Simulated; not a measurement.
# NiSO4 (Cmcm), small polaron or free hole

Aim: find out whether an added hole stays on one O atom in NiSO4 (Cmcm) by distorting the lattice there, how its energy compares with the band edge, and how the answer depends on the level of theory. The model is a cell of 48 host atoms.

Main program and level: unnamed code; plane-wave PAW DFT, PBEsol+U; relaxation of all atoms of a supercell at fixed charge in a uniform background; PAW set soft_1.

**1. The starting structure**

The cell holds 48 atoms: 8 Ni, 8 S and 32 O. Cell: a = 10.093 Å, b = 8.158 Å, c = 9.408 Å, α = 69.7°, β = 49.3°, γ = 61.0°. It derives from NiSO4 (space group Cmcm). Nearest the centre at fractional (0.402, 0.653, 0.347): O45 at 0.00 Å, S13 at 1.66 Å, Ni4 at 2.00 Å, O29 at 2.42 Å, O19 at 2.42 Å, O35 at 2.47 Å, O39 at 2.67 Å, O38 at 2.67 Å. The cell carries charge +1.

Screening for the image-charge correction: ε∞ = (3.57, 3.52, 3.46), ε0 = (9.04, 6.09, 6.06), from a response run on this crystal (DFPT, PBEsol+U) at that run's own cell.

The cell's shortest repeat is 8.2 Å.

The centre named in tables marks the trial (one O atom), and distances without another origin count from it. The distances above are those of the displaced start. The host is magnetic; its moments were started antiferromagnetic in the unit cell, high spin, and no other order was tried. Moments below are changes from the cell without the carrier.

**2. Relaxation with the hole, PBEsol+U (5 eV)**

The host needs a Hubbard term on its metal atoms. It doesn't act on O, so self-interaction there is left as in the semilocal functional. U acts on Ni d 5.0 eV, through orthogonalised atomic orbitals. A carrier doesn't trap itself from the perfect lattice, where equivalent sites compete, so the atoms around the trial site start displaced and the site's starting moment is changed by the carrier's spin. The total moment is locked to the host's, changed by one carrier.

File qp1_M1_trap.U5relax/input.yaml:

```yaml
crystal:
  lattice:
    - [0.0, 7.86845165, 6.32186744]
    - [5.15690987, 1.2e-07, 6.32186729]
    - [5.15690987, 7.86845153, 1.6e-07]
  atoms:
    - { symbol: Ni, position: [0.0, 0.0, 0.0], spin: 2.0 }
    - { symbol: Ni, position: [0.0, 0.0, 0.5], spin: 2.0 }
    - { symbol: Ni, position: [0.5, 0.5, 0.0], spin: 2.0 }
    - { symbol: Ni, position: [0.5, 0.5, 0.5], spin: 2.0 }
    - { symbol: Ni, position: [0.25, 0.25, 0.25], spin: -2.0 }
    - { symbol: Ni, position: [0.25, 0.25, 0.75], spin: -2.0 }
    - { symbol: Ni, position: [0.75, 0.75, 0.25], spin: -2.0 }
    - { symbol: Ni, position: [0.75, 0.75, 0.75], spin: -2.0 }
    - { symbol: S, position: [0.050324, 0.699676, 0.300324] }
    - { symbol: S, position: [0.050324, 0.699676, 0.800324] }
    - { symbol: S, position: [0.550324, 0.199676, 0.300324] }
    - { symbol: S, position: [0.550324, 0.199676, 0.800324] }
    - { symbol: S, position: [0.4561, 0.820474, 0.179526] }
    - { symbol: S, position: [0.449676, 0.800324, 0.699676] }
    - { symbol: S, position: [0.949676, 0.300324, 0.199676] }
    - { symbol: S, position: [0.949676, 0.300324, 0.699676] }
    - { symbol: O, position: [0.011115, 0.238885, 0.023962] }
    - { symbol: O, position: [0.011115, 0.238885, 0.523962] }
    - { symbol: O, position: [0.511115, 0.738885, 0.023962] }
    - { symbol: O, position: [0.511115, 0.738885, 0.523962] }
    - { symbol: O, position: [0.488885, 0.261115, 0.476038] }
    - { symbol: O, position: [0.488885, 0.261115, 0.976038] }
    - { symbol: O, position: [0.988885, 0.761115, 0.476038] }
    - { symbol: O, position: [0.988885, 0.761115, 0.976038] }
    - { symbol: O, position: [0.226038, 0.523962, 0.238885] }
    - { symbol: O, position: [0.226038, 0.523962, 0.738885] }
    - { symbol: O, position: [0.726038, 0.023962, 0.238885] }
    - { symbol: O, position: [0.726038, 0.023962, 0.738885] }
    - { symbol: O, position: [0.273962, 0.976038, 0.261115] }
    - { symbol: O, position: [0.273962, 0.976038, 0.761115] }
    - { symbol: O, position: [0.773962, 0.476038, 0.261115] }
    - { symbol: O, position: [0.773962, 0.476038, 0.761115] }
    - { symbol: O, position: [0.097219, 0.348071, 0.151929] }
    - { symbol: O, position: [0.097219, 0.348071, 0.651929] }
    - { symbol: O, position: [0.597219, 0.848071, 0.151929] }
    - { symbol: O, position: [0.597219, 0.848071, 0.651929] }
    - { symbol: O, position: [0.098071, 0.847219, 0.152781] }
    - { symbol: O, position: [0.098071, 0.847219, 0.652781] }
    - { symbol: O, position: [0.598071, 0.347219, 0.152781] }
    - { symbol: O, position: [0.598071, 0.347219, 0.652781] }
    - { symbol: O, position: [0.402781, 0.151929, 0.348071] }
    - { symbol: O, position: [0.402781, 0.151929, 0.848071] }
    - { symbol: O, position: [0.902781, 0.651929, 0.348071] }
    - { symbol: O, position: [0.902781, 0.651929, 0.848071] }
    - { symbol: O, position: [0.401929, 0.652781, 0.347219], spin: 1.0 }
    - { symbol: O, position: [0.401929, 0.652781, 0.847219] }
    - { symbol: O, position: [0.901929, 0.152781, 0.347219] }
    - { symbol: O, position: [0.901929, 0.152781, 0.847219] }
  host:
    repeats: [1, 1, 1]
    atoms:
      - { symbol: Ni, position: [0.0, 0.0, 0.0], spin: 2.0 }
      - { symbol: Ni, position: [0.0, 0.0, 0.5], spin: 2.0 }
      # ... 46 more atoms of the perfect host
total_charge: 1
basis:
  ecutwfc: 420
  xc_grid: 2
hamiltonian:
  xc: pbesol
  hubbard:
    sites: [{ species: Ni, l: d, u_eff: 5.0 }]
    projectors: ortho-atomic
  pseudopotentials: { kind: paw, paw: { folder: soft_1 }, xc_functional: pbe }
kpoints:
  mp_grid: { grid: [1, 1, 1] }
magnetization:
  spin_polarized: true
  initial_magnetization: 1
  spin_locking: { lock_magnetization: hard }
scf:
  occupations: { method: fixed }
  max_iter: 100
output:
  forces: true
  charged_corrections:
    epsilon: [3.57, 3.52, 3.46]
    static_epsilon: [9.04, 6.09, 6.06]
    defect_position: [0.401929, 0.652782, 0.347218]
relax:
  f_tol: 0.025
  max_steps: 60
  random_displacement: { amplitude: 0.02, seed: 9585 }
checkpoint:
  write: "../qp1_M1_trap.U5relax.run"
  compress: false
  write_wavefunctions: true
  write_every: 100000
```

Launch:

```bash
$ dft run input.yaml --threads 4 --pin off --max-ram 9420MiB --backend cpu --events-out ev --progress --plain --runs-dir out
```

Numbers of over 12 decimals in the logs are rounded to 6 here.

The log of the run:

```text
[... repeated set-up lines and file paths are left out, and long positions are rounded to six places ...]
Engine: dft, aarch64-unknown-linux-gnu
Pseudopotentials: kind: paw
Pseudopotential: Ni, paw, valence charge 18, recommended cutoff 420 eV (normal), soft_1/Ni.paw
Pseudopotential: S, paw, valence charge 6, recommended cutoff 420 eV (normal), soft_1/S.paw
Pseudopotential: O, paw, valence charge 6, recommended cutoff 420 eV (normal), soft_1/O.paw
Functional definition: PBEsol
  exchange = pbesol_x
  correlation = pbesol_c
Crystal: 48 atoms, lattice volume = 513.043 Å³
Basis set: ecut = 420 eV, 10043 PW (Γ), exchange–correlation on 144×120×128 points (8 copies of the dense FFT grid, shifted against one another)
Bands: 240, of which v1, the nominal top of the filled ones, is band 192 counted from 1 (191 counted from 0)
Symmetry: 1 space group operations
k-points: 1
Non-local potential: Ni, projectors of the file, l = 0: 3, l = 1: 2, l = 2: 3, l = 3: 1
Non-local potential: S, projectors of the file, l = 0: 2, l = 1: 2, l = 2: 1
Non-local potential: O, projectors of the file, l = 0: 2, l = 1: 2, l = 2: 1
PAW form: soft (Blöchl's): semilocal exchange-correlation on the pseudo side does not see the compensation charge
PAW frozen core: Ni, regenerated for the run's functional, and the local potential with it (the file was generated under x = pbe(κ = 0.804, μ = 0.219515), c = pbe(β = 0.066725))
PAW frozen core: S, regenerated for the run's functional, and the local potential with it (the file was generated under x = pbe(κ = 0.804, μ = 0.219515), c = pbe(β = 0.066725))
PAW frozen core: O, regenerated for the run's functional, and the local potential with it (the file was generated under x = pbe(κ = 0.804, μ = 0.219515), c = pbe(β = 0.066725))
PAW one-centre angular grid: Ni, 590 points (default); XC on 64 Gauss nodes
PAW one-centre angular grid: S, 110 points (default); XC on 64 Gauss nodes
PAW one-centre angular grid: O, 110 points (default); XC on 64 Gauss nodes
Initial density: superposition of atomic densities (chi_scale 0.1, normalization cell, long waves kept (reshape's long-wave potential 0.14 eV rms))
Starting moments: Σ|m| = 17 μB on 9 of 48 sites
Initial wavefunctions: pseudopotential atomic-orbital guess
Functional: x = pbesol(κ = 0.804, μ = 0.123457), c = pbesol(β = 0.046)
SCF iter   1: F=—  HF=-71567.330841 eV  |F-HF|=—  |Δ(HF+E_count)|=         —  Δρ=2.32e-1 (↑2.32e-1 ↓2.30e-1)  dr2=7.61e2  dr2_m=6.46e1  M=1.000 μB ∫|m|=2.544 μB  β_m=0.30  ethr=3.10e-3  ⟨swp⟩=5.0  Hψ=1818  notcnv=0  defer=86
preconditioner: auto → Resta (q_TF=auto, 2.599 Å⁻¹)  ε∞=4.2  [insulator: Δε(μ)=0.009 eV  Ē_g=16.379 eV  n_scr=158 (ndim 8)  ℏωp=29.3 eV  f_vac=0.048  ε∞_Penn≈4.2]
spin=Collinear: Resta preconditioning applied to the charge; magnetization (m = ρ↑ − ρ↓) channel mixes plain (no charge-response kernel on spin).
SCF iter   2: F=—  HF=-71439.441329 eV  |F-HF|=—  |Δ(HF+E_count)|=    1.28e2  Δρ=7.79e-2 (↑6.50e-2 ↓7.79e-2)  dr2=5.77e1  dr2_m=3.87e0  M=1.000 μB ∫|m|=14.353 μB  β_m=0.28  ethr=3.10e-3  ⟨swp⟩=4.5  Hψ=1226  notcnv=0  defer=80
SCF iter   3: F=—  HF=-71430.892230 eV  |F-HF|=—  |Δ(HF+E_count)|=    8.55e0  Δρ=4.09e-2 (↑3.76e-2 ↓4.09e-2)  dr2=2.40e1  dr2_m=1.44e0  M=1.000 μB ∫|m|=13.419 μB  β_m=0.53  ethr=3.10e-3  ⟨swp⟩=3.0  Hψ=928  notcnv=0  defer=81
SCF iter   4: F=—  HF=-71440.695481 eV  |F-HF|=—  |Δ(HF+E_count)|=    9.80e0  Δρ=7.41e-2 (↑7.41e-2 ↓7.28e-2)  dr2=8.82e1  dr2_m=2.92e0  M=1.000 μB ∫|m|=13.450 μB  β_m=0.41  ethr=3.10e-3  ⟨swp⟩=4.0  Hψ=1020  notcnv=0  defer=92  recentre
SCF iter   5: F=—  HF=-71437.115184 eV  |F-HF|=—  |Δ(HF+E_count)|=    3.58e0  Δρ=3.51e-2 (↑3.31e-2 ↓3.51e-2)  dr2=8.63e0  dr2_m=2.72e0  M=1.000 μB ∫|m|=15.888 μB  β_m=0.45  ethr=3.10e-3  ⟨swp⟩=3.0  Hψ=975  notcnv=0  defer=84
SCF iter   6: F=—  HF=-71437.757670 eV  |F-HF|=—  |Δ(HF+E_count)|=   6.42e-1  Δρ=2.57e-2 (↑2.32e-2 ↓2.57e-2)  dr2=5.09e0  dr2_m=1.30e0  M=1.000 μB ∫|m|=15.436 μB  β_m=0.52  ethr=2.25e-3  ⟨swp⟩=2.5  Hψ=787  notcnv=0  defer=83
SCF iter   7: F=—  HF=-71438.828030 eV  |F-HF|=—  |Δ(HF+E_count)|=    1.07e0  Δρ=2.12e-2 (↑1.61e-2 ↓2.12e-2)  dr2=2.89e0  dr2_m=8.78e-1  M=1.000 μB ∫|m|=16.154 μB  β_m=0.51  ethr=1.33e-3  ⟨swp⟩=2.5  Hψ=673  notcnv=0  defer=85
SCF iter   8: F=—  HF=-71438.780902 eV  |F-HF|=—  |Δ(HF+E_count)|=   4.71e-2  Δρ=8.46e-3 (↑7.36e-3 ↓8.46e-3)  dr2=7.43e-1  dr2_m=1.31e-1  M=1.000 μB ∫|m|=15.856 μB  β_m=0.50  ethr=7.55e-4  ⟨swp⟩=2.0  Hψ=883  notcnv=0  defer=83
SCF iter   9: F=—  HF=-71438.721659 eV  |F-HF|=—  |Δ(HF+E_count)|=   5.92e-2  Δρ=6.89e-3 (↑3.64e-3 ↓6.89e-3)  dr2=2.65e-1  dr2_m=9.28e-2  M=1.000 μB ∫|m|=16.086 μB  β_m=0.60  ethr=1.94e-4  ⟨swp⟩=2.5  Hψ=671  notcnv=0  defer=92
SCF iter  10: F=—  HF=-71438.715276 eV  |F-HF|=—  |Δ(HF+E_count)|=   6.38e-3  Δρ=2.50e-3 (↑1.29e-3 ↓2.50e-3)  dr2=2.82e-2  dr2_m=1.15e-2  M=1.000 μB ∫|m|=16.028 μB  β_m=0.71  ethr=6.93e-5  ⟨swp⟩=2.5  Hψ=612  notcnv=0  defer=93
SCF iter  11: F=—  HF=-71438.718658 eV  |F-HF|=—  |Δ(HF+E_count)|=   3.38e-3  Δρ=1.03e-3 (↑8.76e-4 ↓1.03e-3)  dr2=1.03e-2  dr2_m=1.14e-3  M=1.000 μB ∫|m|=16.031 μB  β_m=0.63  ethr=7.35e-6  ⟨swp⟩=3.0  Hψ=1056  notcnv=0  defer=93
SCF iter  12: F=—  HF=-71438.718465 eV  |F-HF|=—  |Δ(HF+E_count)|=   1.93e-4  Δρ=6.25e-4 (↑2.11e-4 ↓6.25e-4)  dr2=2.18e-3  dr2_m=4.32e-4  M=1.000 μB ∫|m|=16.021 μB  β_m=0.73  ethr=2.70e-6  ⟨swp⟩=3.0  Hψ=864  notcnv=0  defer=93
SCF iter  13: F=—  HF=-71438.719023 eV  |F-HF|=—  |Δ(HF+E_count)|=   5.59e-4  Δρ=2.67e-4 (↑1.65e-4 ↓2.67e-4)  dr2=3.90e-4  dr2_m=6.56e-5  M=1.000 μB ∫|m|=16.027 μB  β_m=0.85  ethr=5.69e-7  ⟨swp⟩=2.5  Hψ=798  notcnv=0  defer=93
SCF iter  14: F=—  HF=-71438.719755 eV  |F-HF|=—  |Δ(HF+E_count)|=   7.31e-4  Δρ=2.61e-4 (↑1.92e-4 ↓2.61e-4)  dr2=5.04e-4  dr2_m=3.34e-5  M=1.000 μB ∫|m|=16.031 μB  β_m=0.84  ethr=1.02e-7  ⟨swp⟩=3.0  Hψ=891  notcnv=0  defer=93
SCF iter  15: F=—  HF=-71438.720170 eV  |F-HF|=—  |Δ(HF+E_count)|=   4.16e-4  Δρ=1.90e-4 (↑1.71e-4 ↓1.90e-4)  dr2=2.90e-4  dr2_m=2.61e-5  M=1.000 μB ∫|m|=16.033 μB  β_m=0.83  ethr=1.02e-7  ⟨swp⟩=3.0  Hψ=837  notcnv=0  defer=93
SCF iter  16: F=—  HF=-71438.720512 eV  |F-HF|=—  |Δ(HF+E_count)|=   3.42e-4  Δρ=2.81e-4 (↑1.27e-4 ↓2.81e-4)  dr2=6.65e-4  dr2_m=6.74e-5  M=1.000 μB ∫|m|=16.035 μB  β_m=0.81  ethr=7.58e-8  ⟨swp⟩=3.0  Hψ=813  notcnv=0  defer=93
SCF iter  17: F=—  HF=-71438.720728 eV  |F-HF|=—  |Δ(HF+E_count)|=   2.16e-4  Δρ=5.07e-4 (↑1.46e-4 ↓5.07e-4)  dr2=2.06e-3  dr2_m=2.22e-4  M=1.000 μB ∫|m|=16.026 μB  β_m=0.56  ethr=7.58e-8  ⟨swp⟩=3.0  Hψ=943  notcnv=0  defer=93  recentre
[...]
relax step   4: F+E_penalty+E_count = -71440.16647785 eV  Δ(F+E_penalty+E_count) = -1.008e-1 eV  max|allowed force component| = 6.683e-2 eV/Å  Δτ_max = 0.0847 Å  (9 SCF iters, dr2 threshold 2.03e-5 eV, accepted)
relax step   5: F+E_penalty+E_count = -71440.16666481 eV  Δ(F+E_penalty+E_count) = -1.870e-4 eV  max|allowed force component| = 6.607e-2 eV/Å  Δτ_max = 0.0089 Å  (14 SCF iters, accepted)
relax step   6: F+E_penalty+E_count = -71440.16875399 eV  Δ(F+E_penalty+E_count) = -2.089e-3 eV  max|allowed force component| = 3.154e-2 eV/Å  Δτ_max = 0.0078 Å  (12 SCF iters, accepted)
relax step   7: F+E_penalty+E_count = -71440.16892100 eV  Δ(F+E_penalty+E_count) = -1.670e-4 eV  max|allowed force component| = 1.537e-2 eV/Å  Δτ_max = 0.0022 Å  (7 SCF iters, accepted)
SCF iter   1: F=—  HF=-71440.167938 eV  |F-HF|=—  |Δ(HF+E_count)|=         —  Δρ=1.33e-4 (↑1.08e-4 ↓1.33e-4)  dr2=9.25e-5  dr2_m=1.75e-5  M=1.000 μB ∫|m|=15.731 μB  β_m=0.30  ethr=1.90e-7  ⟨swp⟩=4.0  Hψ=973  notcnv=0  defer=80
SCF iter   2: F=—  HF=-71440.168970 eV  |F-HF|=—  |Δ(HF+E_count)|=   1.03e-3  Δρ=8.87e-5 (↑7.58e-5 ↓8.87e-5)  dr2=3.73e-5  dr2_m=8.22e-6  M=1.000 μB ∫|m|=15.731 μB  β_m=0.54  ethr=2.42e-8  ⟨swp⟩=2.0  Hψ=699  notcnv=0  defer=80
SCF iter   3: F=—  HF=-71440.168972 eV  |F-HF|=—  |Δ(HF+E_count)|=   1.57e-6  Δρ=3.53e-5 (↑2.42e-5 ↓3.53e-5)  dr2=1.13e-5  dr2_m=7.71e-7  M=1.000 μB ∫|m|=15.731 μB  β_m=0.51  ethr=9.73e-9  ⟨swp⟩=2.0  Hψ=713  notcnv=0  defer=80
SCF iter   4: F=—  HF=-71440.168971 eV  |F-HF|=—  |Δ(HF+E_count)|=   8.84e-7  Δρ=7.37e-6 (↑6.93e-6 ↓7.37e-6)  dr2=4.83e-7  dr2_m=3.80e-8  M=1.000 μB ∫|m|=15.731 μB  β_m=0.69  ethr=2.94e-9  ⟨swp⟩=2.0  Hψ=667  notcnv=0  defer=80
SCF iter   5: F=—  HF=-71440.168971 eV  |F-HF|=—  |Δ(HF+E_count)|=   3.08e-7  Δρ=5.06e-6 (↑4.43e-6 ↓5.06e-6)  dr2=1.98e-7  dr2_m=2.33e-8  M=1.000 μB ∫|m|=15.731 μB  β_m=0.84  ethr=2.61e-11  ⟨swp⟩=5.0  Hψ=1754  notcnv=0
SCF iter   6: F=—  HF=-71440.168972 eV  |F-HF|=—  |Δ(HF+E_count)|=   3.97e-7  Δρ=3.33e-6 (↑3.11e-6 ↓3.33e-6)  dr2=7.15e-8  dr2_m=1.06e-8  M=1.000 μB ∫|m|=15.731 μB  β_m=0.92  ethr=2.61e-11  ⟨swp⟩=4.5  Hψ=1527  notcnv=0
SCF iter   7: F=-71440.168972 eV  HF=-71440.168972 eV  |F-HF|=1.45e-8  |Δ(HF+E_count)|=   2.03e-7  Δρ=2.83e-6 (↑2.77e-6 ↓2.83e-6)  dr2=6.71e-8  dr2_m=6.67e-9  M=1.000 μB ∫|m|=15.731 μB  ethr=1.87e-11  ⟨swp⟩=4.5  Hψ=1503  notcnv=0
SCF 8 converged in 7 iterations: F = -71440.168972 eV  dr2 = 6.71e-8
relax step   8: F+E_penalty+E_count = -71440.16897180 eV  Δ(F+E_penalty+E_count) = -5.080e-5 eV  max|allowed force component| = 4.677e-3 eV/Å  Δτ_max = 0.0013 Å  (7 SCF iters, accepted)
NSCF: frozen V_eff on 1 k-points
the band table was solved once a step of the walk had ended and its energy, with any forces and stress, was formed, with the checks that follow a solve (1656 applications of the Hamiltonian). They found nothing against the state; [...]
SCF converged after 7 iterations
Stability checked in part: among states of this total moment the steps that led to this state did not find it unstable. No probe was made; neither looks for a lower state of another moment (fixed_total_moment; see scf.lower_state_search)
Magnetization: 1.0000 μB (192.0000 up, 191.0000 down)
Absolute magnetization: 15.7259 μB (∫|ρ↑−ρ↓|, with the PAW one-centre terms)
Spin contamination: 7.7181 ħ² per cell (⟨S²⟩ above its minimum at these occupations)
Per-site moments (μB) at R_I (Å): [(1.703286, 0.828527), (1.703336, 0.828588), (1.703332, 0.828575), [... 45 left out ...]
Free energy (F): -71440.168972 eV
Harris-Foulkes:  -71440.168972 eV  (|F-HF|=1.45e-8)
Internal energy: -71440.168972 eV  (E = F + TS)
E sigma→0 (E₀):  -71440.168972 eV
Fermi energy:    6.123891 (↑ 6.123891, ↓ 5.942547) eV
--- Per-component energies (eV) ---
  E_band       = -4612.348208
  E_kinetic    = 8964.752298
  E_local      = -47068.407930  (includes V_loc(G=0)·N_el)
  E_nonlocal   = 1063.197631
  E_hartree    = 21740.450425
  E_xc         = -3828.224497
  E_vxc        = -4680.638528  (∫ρ·V_xc dr)
  E_hubbard    = 5.719622  (on-site DFT+U / exact-exchange correction)
  E_vhub       = -153.872271  (the Hubbard potential's part of the band-sum identity)
  E_paw        = -22738.409015  (= ΣΔE_a)
  E_vpaw       = -6218.318376  (= ΣTr[D̂ρ^β])
  E_aug_tail   = 0.031565  (compensation charges beyond the density's cutoff)
  E_ewald      = -29582.482193
  E_core_change = 3.203122  (= ΣΔE_core)
  E_smearing   = -0.000000  (= −TS)
  E_closure    = 0.000000  (closes the sum)
  E_deformation_potential = 14.394668  (in the stress; not in F)
  Σ components = -71440.168972   (vs F -71440.168972, Δ=0.00e0)
--- Forces (eV/Å), atoms counted from 1 ---
  atom   1  Ni     0.00028245    -0.00014238     0.00035028
  atom   2  Ni     0.00009668    -0.00000675     0.00011391
  [... 1 atom left out ...]
  atom   4  Ni     0.00091755    -0.00016742    -0.00033352
  [... 8 atoms left out ...]
  atom  13  S      0.00175699     0.00039189     0.00110963
  [... 5 atoms left out ...]
  atom  19  O     -0.00013021    -0.00264084     0.00046031
  atom  20  O      0.00196781     0.00194795     0.00152717
  [... 8 atoms left out ...]
  atom  29  O     -0.00304278    -0.00048252     0.00017122
  [... 1 atom left out ...]
  atom  31  O     -0.00040393    -0.00032771     0.00124398
  [... 3 atoms left out ...]
  atom  35  O      0.00105046     0.00044199    -0.00131046
  [... 2 atoms left out ...]
  atom  38  O      0.00020128     0.00011773     0.00056555
  atom  39  O     -0.00160632    -0.00064650     0.00107283
  [... 5 atoms left out ...]
  atom  45  O     -0.00037284     0.00063404     0.00105482
  [... 3 atoms left out ...]
  max |Σ_I F_I| component: 1.64e-5 eV/Å
--- Charged-cell corrections in eV (Makov–Payne, q = +1.000 e, ε = [9.040, 6.090, 6.060]) ---
  F (periodic)     = -71440.168972  (uncorrected; the corrections below are reported, never added to it)
  E_corr1          = +0.371510  (monopole, q²α_M/2ε̄L, of the cell on which ε is isotropic)
  F Makov-Payne    = -71439.797462  (F + E_corr1; no measured alignment; for a localised charge, not one spread in a band: unchecked)
  no potential alignment in this run, which stands beside a crystal: run the host's input off dft write-host-input, and read the two finished runs by dft place-levels (neither reads a slab, a wire or a sheet, whose cell leaves a vacuum)
--- Band table (eV) ---
  k-point 0 ↑: bands = ["-97.4544", "-97.4541", "-97.4540", "-97.4534", [... 232 left out ...] "16.5798", "16.5803", "16.6453", "16.7209"]
  k-point 0 ↓: bands = ["-97.4705", "-97.4703", "-97.4702", "-97.4702", [... 232 left out ...] "16.6136", "16.6137", "16.6496", "16.7339"]
Occupation matrices written to <dir>
--- The result so far, ahead of a search for a lower minimum behind the relaxation; the run's own can be another ---
--- Relaxed structure (8 steps of the walk, 8 accepted, 0 SCFs on fresh bases) ---
  F+E_penalty+E_count = -71440.16897180 eV   max|allowed force component| = 4.677e-3 eV/Å
  atoms:
    - { symbol: Ni, position: [6.770279777336161e-5, 0.000458, -0.000568] }
    - { symbol: Ni, position: [7.183006660285409e-5, 0.000479, 0.499418] }
    [... 1 atom left out ...]
    - { symbol: Ni, position: [0.500077, 0.500470, 0.499399] }
    [... 8 atoms left out ...]
    - { symbol: S, position: [0.449863, 0.801717, 0.198200] }
    [... 5 atoms left out ...]
    - { symbol: O, position: [0.511434, 0.739992, 0.023032] }
    - { symbol: O, position: [0.511400, 0.740015, 0.523008] }
    [... 8 atoms left out ...]
    - { symbol: O, position: [0.274541, 0.976913, 0.259944] }
    [... 1 atom left out ...]
    - { symbol: O, position: [0.774518, 0.476885, 0.259907] }
    [... 3 atoms left out ...]
    - { symbol: O, position: [0.597742, 0.849722, 0.150145] }
    [... 2 atoms left out ...]
    - { symbol: O, position: [0.098138, 0.847176, 0.652757] }
    - { symbol: O, position: [0.598129, 0.347189, 0.152762] }
    [... 5 atoms left out ...]
    - { symbol: O, position: [0.401944, 0.653806, 0.346137] }
    [... 51 atoms left out ...]
```

Elapsed: 92 s, on 4 threads of Arm Neoverse V1, shared host; peak memory 1.1 GiB.

The steps of the relaxation:

```tsv
step	energy less that of the first step (eV)	largest force component (eV/Å)
1	0.0000	10.0889
2	-0.6709	7.0713
3	-1.3451	0.5696
4	-1.4458	0.0668
5	-1.4460	0.0661
6	-1.4481	0.0315
7	-1.4483	0.0154
8	-1.4483	0.0047
```

The atoms that moved most (Å, from the sites as typed, ahead of the random displacement):

```tsv
atom	dx	dy	dz	length
S13	0.000	0.100	-0.158	0.187
O35	0.000	-0.008	0.014	0.016
O33	0.000	-0.008	0.014	0.016
O34	0.000	-0.008	0.014	0.016
O36	0.000	-0.008	0.014	0.016
S14	0.000	-0.009	0.010	0.013
S15	0.000	-0.009	0.010	0.013
S16	0.000	-0.008	0.010	0.013
```

The moves above count from the input, in which the atoms at the trial site were already displaced.

The atoms nearest to the centre after the run:

```tsv
atom	distance (Å)
O45	0.011
S13	1.477
Ni4	1.999
O29	2.427
O19	2.428
O35	2.483
O38	2.669
O39	2.670
```

The sizes of all changes add to about 0.8 μB, shared by more than 30 atoms in effect: the carrier has spread out.

**3. The states that it is compared with**

Its energy has a meaning only beside the cell without the carrier and the carrier left in the undistorted cell, under the same functional.

Times on 4 threads of Arm Neoverse V1, shared host:

```tsv
charge	start	kind	largest change of a moment (μB)	time
0	ideal sites	relaxation	-	39 s
+1	the relaxed neutral cell	single point	0.03	27 s
```

(Continued in part 2 of 2.)

[Logs are printed without paths, hosts, clocks, repeated set-up lines and the standing remarks that a program may print on its own settings, such as how far it seeks lower states.]

[Hosts, paths, dates, database ids (printed as entryN), source tags and the programs' standing remarks are cut or masked in the printed files.]

[For some hosts the program warned that the k-mesh of the response run may be too coarse for force constants and the static dielectric constant; such warnings are not shown here.]
